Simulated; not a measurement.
## Lattice dynamics of Tc (P6_3/mmc, 2 atoms in the cell)

Wanted: phonon frequencies of Tc (P6_3/mmc, 2 atoms in the cell) and what follows from them.

Program: an electronic-structure code. Level of theory: DFT PBEsol, scalar-relativistic, plane waves, PAW. Results are calculated unless marked as measured.

This is a report of a sequence of runs, with most program output left out.

### Step 1. The structure

The structure is hexagonal, space group P6_3/mmc (No. 194). Conventional cell: a = 2.740 Å, b = 2.740 Å, c = 4.398 Å, α = 90.00°, β = 90.00°, γ = 120.00°. Nearest to Tc lie 12 Tc at 2.71 to 2.74 Å.

### Step 2. Bringing the structure to rest

The cell and atoms are relaxed, since residual forces and stress would shift the frequencies.

File input.yaml:

```yaml
crystal:
  lattice:
    - [2.74, 0.0, 0.0]
    - [-1.37, 2.3729096064, 0.0]
    - [0.0, 0.0, 4.398]
  atoms:
    - { symbol: Tc, position: [0.3333333333, 0.6666666667, 0.25] }
    - { symbol: Tc, position: [0.6666666667, 0.3333333333, 0.75] }
kpoints:
  mp_grid: { grid: [21, 21, 12] }
hamiltonian:
  xc: pbesol
scf:
  occupations: { method: gaussian, width: 0.1 }
output:
  forces: true
  stress: true
  eigenvalues: true
relax:
  adjacent_minimum: "off"
  f_tol: 0.005
  max_steps: 80
  cell: { stress_tol: 0.05 }
```

Command:

```
dft run input.yaml --threads 8 --pin off --max-ram 15360MiB --backend cpu --events-out ev --progress --plain --runs-dir out
```

Run time: 9.5 s. Hardware: 8 threads of Arm Neoverse V1, shared host; peak memory 0.54 GiB; 70 s of CPU time.

Relaxation path:

| step | energy less that of the first step (eV) | largest force component (eV/Å) | pressure (GPa) | volume (Å³) |
| --- | --- | --- | --- | --- |
| 1 | 0.0000 | 0.0000 | -6.51 | 28.59 |
| 2 | 0.0174 | 0.0000 | 11.23 | 27.13 |
| 3 | -0.0125 | 0.0000 | -0.36 | 28.04 |
| 4 | -0.0125 | 0.0000 | 0.02 | 28.00 |
| 5* | -0.0125 | 0.0000 | 0.01 | 28.00 |

Relaxation steps marked * repeat the geometry before them on a plane-wave basis chosen anew for their cell, so energy and pressure can jump there. Relaxation step 2 was tried and not accepted.

The run keeps the 24 symmetry operations that it works with, so distortions that break them were not tested.

| conventional cell, symmetrised | before | after | change |
| --- | --- | --- | --- |
| a (Å) | 2.740 | 2.724 | -0.6 % |
| b (Å) | 2.740 | 2.724 | -0.6 % |
| c (Å) | 4.398 | 4.358 | -0.9 % |
| volume (Å³/atom) | 14.30 | 14.00 | -2.1 % |

Final coordinates:

```cif
data_structure
_symmetry_space_group_name_H-M 'P 1'
_symmetry_Int_Tables_number 1
_cell_length_a 2.7239
_cell_length_b 2.7239
_cell_length_c 4.3583
_cell_angle_alpha 90.000
_cell_angle_beta 90.000
_cell_angle_gamma 120.000
_cell_volume 28.00
loop_
_atom_site_label
_atom_site_type_symbol
_atom_site_fract_x
_atom_site_fract_y
_atom_site_fract_z
_atom_site_occupancy
Tc1 Tc 0.33333 0.66667 0.25000 1
Tc2 Tc 0.66667 0.33333 0.75000 1
```

This step gave:

```yaml
pressure: 0.008180 GPa
volume_per_atom: 14.00 Å³
gap_on_the_k_mesh: 0 eV
```

In this step the volume went from 14.30 to 14.00 Å³/atom.

### Step 3. Tight relaxation

Phonons need a cell at rest on their own settings, so the relaxation is repeated with tight tolerances on forces and stress on the k mesh and occupations of the first response run.

input.yaml, the sections that differ from step 2:

```yaml
crystal:
  lattice:
    - [2.7239045086, 0.0, 0.0]
    - [-1.3619522543, 2.3589705019, 0.0]
    - [0.0, 0.0, 4.3582975612]
  atoms:
    - { symbol: Tc, position: [0.3333333333, 0.6666666667, 0.25] }
    - { symbol: Tc, position: [0.6666666667, 0.3333333333, 0.75] }
scf:
  occupations: { method: methfessel_paxton, width: 0.2 }
relax:
  adjacent_minimum: "off"
  f_tol: 0.001
  max_steps: 60
  cell: { stress_tol: 0.01 }
# kpoints, hamiltonian, output: as in step 2
```

It took 6.3 s on 8 threads; peak memory 0.53 GiB.

Little changed from the start: no atom moved by 0.005 Å and no cell edge by 0.1 %.

Numbers from this step:

```yaml
pressure: -3.94e-4 GPa
```

The forces vanish by symmetry and the pressure is 0.000 GPa, within the tolerances set. The cell now holds 14.00 Å³/atom.

### Step 4. Zone-centre response

The zone centre comes first: it holds the modes that light can see, as far as symmetry allows. No field response is asked, since the mesh shows no gap.

input.yaml, the sections that differ from step 3:

```yaml
crystal:
  lattice:
    - [2.7236302753, 0.0, 0.0]
    - [-1.3618151377, 2.3587330089, 0.0]
    - [0.0, 0.0, 4.358823136]
  atoms:
    - { symbol: Tc, position: [0.3333333333, 0.6666666667, 0.25] }
    - { symbol: Tc, position: [0.6666666667, 0.3333333333, 0.75] }
output:
  eigenvalues: true
phonons:
  method: dfpt
# kpoints, hamiltonian, scf: as in step 3
# relax: removed
```

Wall time 25 s (8 threads); peak memory 2 GiB.

This step gave:

```yaml
sum_rule_residual_before_enforcement: 6.94e-5 eV/Å²
point_group: 6/mmm
highest_optical_mode_at_the_zone_centre_no_lo_to_term: 145.8 cm⁻¹
lowest_optical_zone_centre_mode: 52.04 cm⁻¹
```

Patterns of degenerate modes are one choice out of their space. Modes at Γ:

| mode | frequency (cm⁻¹) | symmetry |
| --- | --- | --- |
| 1 | 0.0 | acoustic |
| 2 | 0.0 | acoustic |
| 3 | 0.0 | acoustic |
| 4 | 52.0 | B1g |
| 5 | 145.8 | E2g |
| 6 | 145.8 | E2g |

Displacements in mode 4 (52.0 cm⁻¹), the largest set to 1:
```
Tc1  0.00  0.00 -1.00
Tc2  0.00  0.00  1.00
```

Displacements in mode 5 (145.8 cm⁻¹), the largest set to 1:
```
Tc1  0.00 -1.00  0.00
Tc2  0.00  1.00  0.00
```

Before it was imposed, the acoustic sum rule was missed by 6.9e-5 eV/Å². Small misses are needed for a sound result but don't prove that mesh and cutoff are converged. The lowest optical mode is real, 52.0 cm⁻¹.

### Step 5. Phonons on a q mesh

Stability and thermal properties need the whole zone. Linear response on a 3×3×2 q mesh gives force constants as far as a supercell of that size would.

input.yaml, the sections that differ from step 4:

```yaml
phonons:
  method: dfpt
  qmesh: [3, 3, 2]
  temperatures: { t_max: 1000, t_step: 50 }
  qpath:
    path:
      - [[0.0, 0.0, 0.0], [0.5, 0.0, 0.0], [0.33333333, 0.33333333, 0.0], [0.0, 0.0, 0.0], [0.0, 0.0, 0.5], [0.5, 0.0, 0.5], [0.33333333, 0.33333333, 0.5], [0.0, 0.0, 0.5]]
      - [[0.5, 0.0, 0.5], [0.5, 0.0, 0.0]]
      - [[0.33333333, 0.33333333, 0.5], [0.33333333, 0.33333333, 0.0]]
    npoints: 10
# crystal, kpoints, hamiltonian, scf, output: as in step 4
```

Elapsed: 2.7 min, on 8 threads; peak memory 2.8 GiB; 20 min of CPU time.

This step gave:

| Quantity | Value |
| --- | --- |
| sum-rule residual before enforcement | 7.05e-5 eV/Å² |
| lowest frequency on the path | 0 cm⁻¹ |
| highest frequency on the path or at a solved wavevector | 248.7 cm⁻¹ |
| mean frequency | 169 cm⁻¹ |
| Debye temperature (second moment) | 324 K |
| logarithmic mean frequency | 162.8 cm⁻¹ |
| lowest mode on the q mesh (acoustic modes at Γ apart) | 52.04 cm⁻¹ |
| zero-point energy per atom | 31.43 meV |
| heat capacity at 300 K | 23.55 J/(mol atoms K) |
| vibrational entropy at 300 K | 31.83 J/(mol atoms K) |

Frequencies (cm⁻¹) solved at each irreducible wavevector; negative means imaginary. Frequencies by wavevector, by row:

| q in reciprocal lattice units | star | mode 1 | mode 2 | mode 3 | mode 4 | mode 5 | mode 6 |
| --- | --- | --- | --- | --- | --- | --- | --- |
| 0 0 0 | 1 | 0 | 0 | 0 | 52 | 145.8 | 145.8 |
| 0 0 -0.5 | 1 | 104.3 | 104.3 | 104.3 | 104.3 | 213.5 | 213.5 |
| 0 0.3333 0 | 6 | 118 | 125.5 | 151.8 | 183.5 | 211.9 | 219.8 |
| 0 0.3333 -0.5 | 6 | 148.8 | 148.8 | 150.8 | 150.8 | 225.1 | 225.1 |
| 0.3333 0.3333 0 | 2 | 174.3 | 193.8 | 193.8 | 197.5 | 231.7 | 231.7 |
| 0.3333 0.3333 -0.5 | 2 | 63 | 63 | 202.6 | 202.6 | 224.3 | 224.3 |

Interpolated from a 3×3×2 q mesh, rough between the solved points. Phonon branches along the path, in cm⁻¹:

| point | branch 1 | branch 2 | branch 3 | branch 4 | branch 5 | branch 6 |
| --- | --- | --- | --- | --- | --- | --- |
| Γ | 0 | 0 | 0 | 52 | 146 | 146 |
| halfway | 100 | 103 | 148 | 149 | 174 | 197 |
| M | 132 | 144 | 155 | 216 | 238 | 246 |
| halfway | 158 | 159 | 175 | 210 | 235 | 240 |
| K | 174 | 194 | 194 | 198 | 232 | 232 |
| halfway | 121 | 124 | 156 | 157 | 191 | 204 |
| Γ | 0 | 0 | 0 | 52 | 146 | 146 |
| halfway | 57 | 57 | 135 | 135 | 150 | 156 |
| A | 104 | 104 | 104 | 104 | 214 | 214 |
| halfway | 136 | 136 | 160 | 160 | 210 | 210 |
| L | 123 | 123 | 160 | 160 | 245 | 245 |
| halfway | 98 | 98 | 180 | 180 | 237 | 237 |
| H | 63 | 63 | 203 | 203 | 224 | 224 |
| halfway | 143 | 143 | 161 | 161 | 212 | 212 |
| A | 104 | 104 | 104 | 104 | 214 | 214 |
| jump to L | 123 | 123 | 160 | 160 | 245 | 245 |
| halfway | 116 | 151 | 158 | 181 | 241 | 249 |
| M | 132 | 144 | 155 | 216 | 238 | 246 |
| jump to H | 63 | 63 | 203 | 203 | 224 | 224 |
| halfway | 142 | 142 | 187 | 202 | 230 | 230 |
| K | 174 | 194 | 194 | 198 | 232 | 232 |

The phonon density of states has structure finer than the step of the table below, so its rows give means over 10 cm⁻¹, whole bins alone (the curve runs from 1 to 249 cm⁻¹). Peaks (cm⁻¹: height): 145.0: 0.0662, 161.0: 0.0785, 209.0: 0.0336, 231.0: 0.0769.

Tetrahedra on a 27×27×14 mesh, mean over bins of 2 cm-1. Interpolated from a 3×3×2 q mesh, rough between the solved points. The phonon density of states by wavenumber; means over each step:

| wavenumber (cm⁻¹) | phonon density of states (1/cm⁻¹/cell) |
| --- | --- |
| 10 | 3.2e-5 |
| 20 | 1.7e-4 |
| 30 | 4.1e-4 |
| 40 | 7.8e-4 |
| 50 | 0.00131 |
| 60 | 0.00209 |
| 70 | 0.00362 |
| 80 | 0.00576 |
| 90 | 0.00843 |
| 100 | 0.0125 |
| 110 | 0.0201 |
| 120 | 0.0312 |
| 130 | 0.0449 |
| 140 | 0.0550 |
| 150 | 0.0591 |
| 160 | 0.0712 |
| 170 | 0.0435 |
| 180 | 0.0331 |
| 190 | 0.0276 |
| 200 | 0.0260 |
| 210 | 0.0277 |
| 220 | 0.0247 |
| 230 | 0.0606 |
| 240 | 0.0363 |

Second derivatives of the energy by pair, one row for each kind of neighbour of each atom listed. Each entry sums the pair over the periodic images of the supercell that the q mesh stands for, and in a polar crystal it holds the long-range dipole part too. Force constants by pair, by row:

| atom | neighbour | distance (Å) | third of the trace (eV/Å²) | along the pair's line (eV/Å²) |
| --- | --- | --- | --- | --- |
| Tc1 | itself | 0 | 10.97 | – |
| Tc1 | Tc | 2.687 | -0.4251 | -1.603 |
| Tc1 | Tc | 2.724 | -0.8757 | -2.825 |
| Tc1 | Tc | 3.826 | 0.102 | 0.0276 |
| Tc1 | Tc | 4.359 | -0.1205 | -0.2755 |
| Tc1 | Tc | 4.697 | -0.129 | -0.1241 |
| Tc1 | Tc | 4.717 | -0.1582 | -0.0346 |
| Tc1 | Tc | 5.14 | -0.5025 | -1.11 |
| Tc1 | Tc | 6.423 | 0.2256 | 0.2987 |
| Tc2 | itself | 0 | 10.97 | – |
| Tc2 | Tc | 2.687 | -0.4251 | -1.603 |
| Tc2 | Tc | 2.724 | -0.8757 | -2.825 |
| Tc2 | Tc | 3.826 | 0.102 | 0.0276 |
| Tc2 | Tc | 4.359 | -0.1205 | -0.2755 |
| Tc2 | Tc | 4.697 | -0.129 | -0.1241 |
| Tc2 | Tc | 4.717 | -0.1582 | -0.0346 |
| Tc2 | Tc | 5.14 | -0.5025 | -1.11 |
| Tc2 | Tc | 6.423 | 0.2256 | 0.2987 |

Harmonic thermodynamic functions per atom, from the density of states. Interpolated from a 3×3×2 q mesh, rough between the solved points. Thermodynamic functions, by row:

| T (K) | F_vib (meV/atom) | S (J/mol-atom/K) | C_V (J/mol-atom/K) |
| --- | --- | --- | --- |
| 0 | 31.43 | 0 | 0 |
| 50 | 31.21 | 1.894 | 5.621 |
| 100 | 28.41 | 9.228 | 15.59 |
| 200 | 11.52 | 22.56 | 21.96 |
| 300 | -16.94 | 31.83 | 23.55 |
| 400 | -53.64 | 38.69 | 24.14 |
| 500 | -96.65 | 44.11 | 24.43 |
| 600 | -144.8 | 48.58 | 24.58 |
| 700 | -197.1 | 52.38 | 24.68 |
| 800 | -253.2 | 55.68 | 24.74 |
| 900 | -312.4 | 58.59 | 24.78 |
| 1000 | -374.5 | 61.21 | 24.81 |

Harmonic mean-square displacement, third of the trace. Interpolated from a 3×3×2 q mesh, rough between the solved points. Mean square displacements, by row:

| T (K) | Tc1 U_eq (Å²) | Tc2 U_eq (Å²) |
| --- | --- | --- |
| 0 | 0.00111 | 0.00111 |
| 100 | 0.0015 | 0.0015 |
| 300 | 0.00351 | 0.00351 |
| 600 | 0.00682 | 0.00682 |

Symmetry leaves 6 wavevectors to solve. The lowest mode among them, the acoustic zeros apart, lies at Γ and is real, 52.0 cm⁻¹.

### Step 6. Summary of results

```
space group after relaxation (within 0.01 Å)            : P6_3/mmc
volume per atom                                         : 14.0 Å³
electronic character                                    : no gap on this mesh
highest optical mode at the zone centre (no LO-TO term) : 146 cm⁻¹
lowest optical zone-centre mode                         : 52.0 cm⁻¹
lowest mode on the q mesh (acoustic modes at Γ apart)   : 52.0 cm⁻¹
highest frequency on the path or at a solved wavevector : 249 cm⁻¹
zero-point energy per atom                              : 31.4 meV
heat capacity at 300 K                                  : 23.5 J/(mol atoms K)
vibrational entropy at 300 K                            : 31.8 J/(mol atoms K)
Debye temperature (second moment)                       : 324 K
imaginary modes on the 3×3×2 q mesh                     : none
```

In words: The structure is a minimum as far as tested: no mode is imaginary at the 6 irreducible wavevectors of the 3×3×2 mesh, and the softest away from the acoustic zeros lies at 52 cm⁻¹. The optical modes at Γ span 52 to 146 cm⁻¹. The q mesh stands for a supercell only 8.2 Å across, so branches between the solved wavevectors are rough. With no gap, or one that is small against the smearing, the frequencies hang on the k mesh and the smearing, most of all near Kohn anomalies. These are harmonic frequencies at zero temperature: anharmonic shifts, linewidths and thermal expansion are left out.

[Logs are printed without paths, hosts, clocks, repeated set-up lines and the standing remarks that a program may print on its own settings, such as how far it seeks lower states.]

[Hosts, paths, dates, database ids (printed as entryN), source tags and the programs' standing remarks are cut or masked in the printed files.]
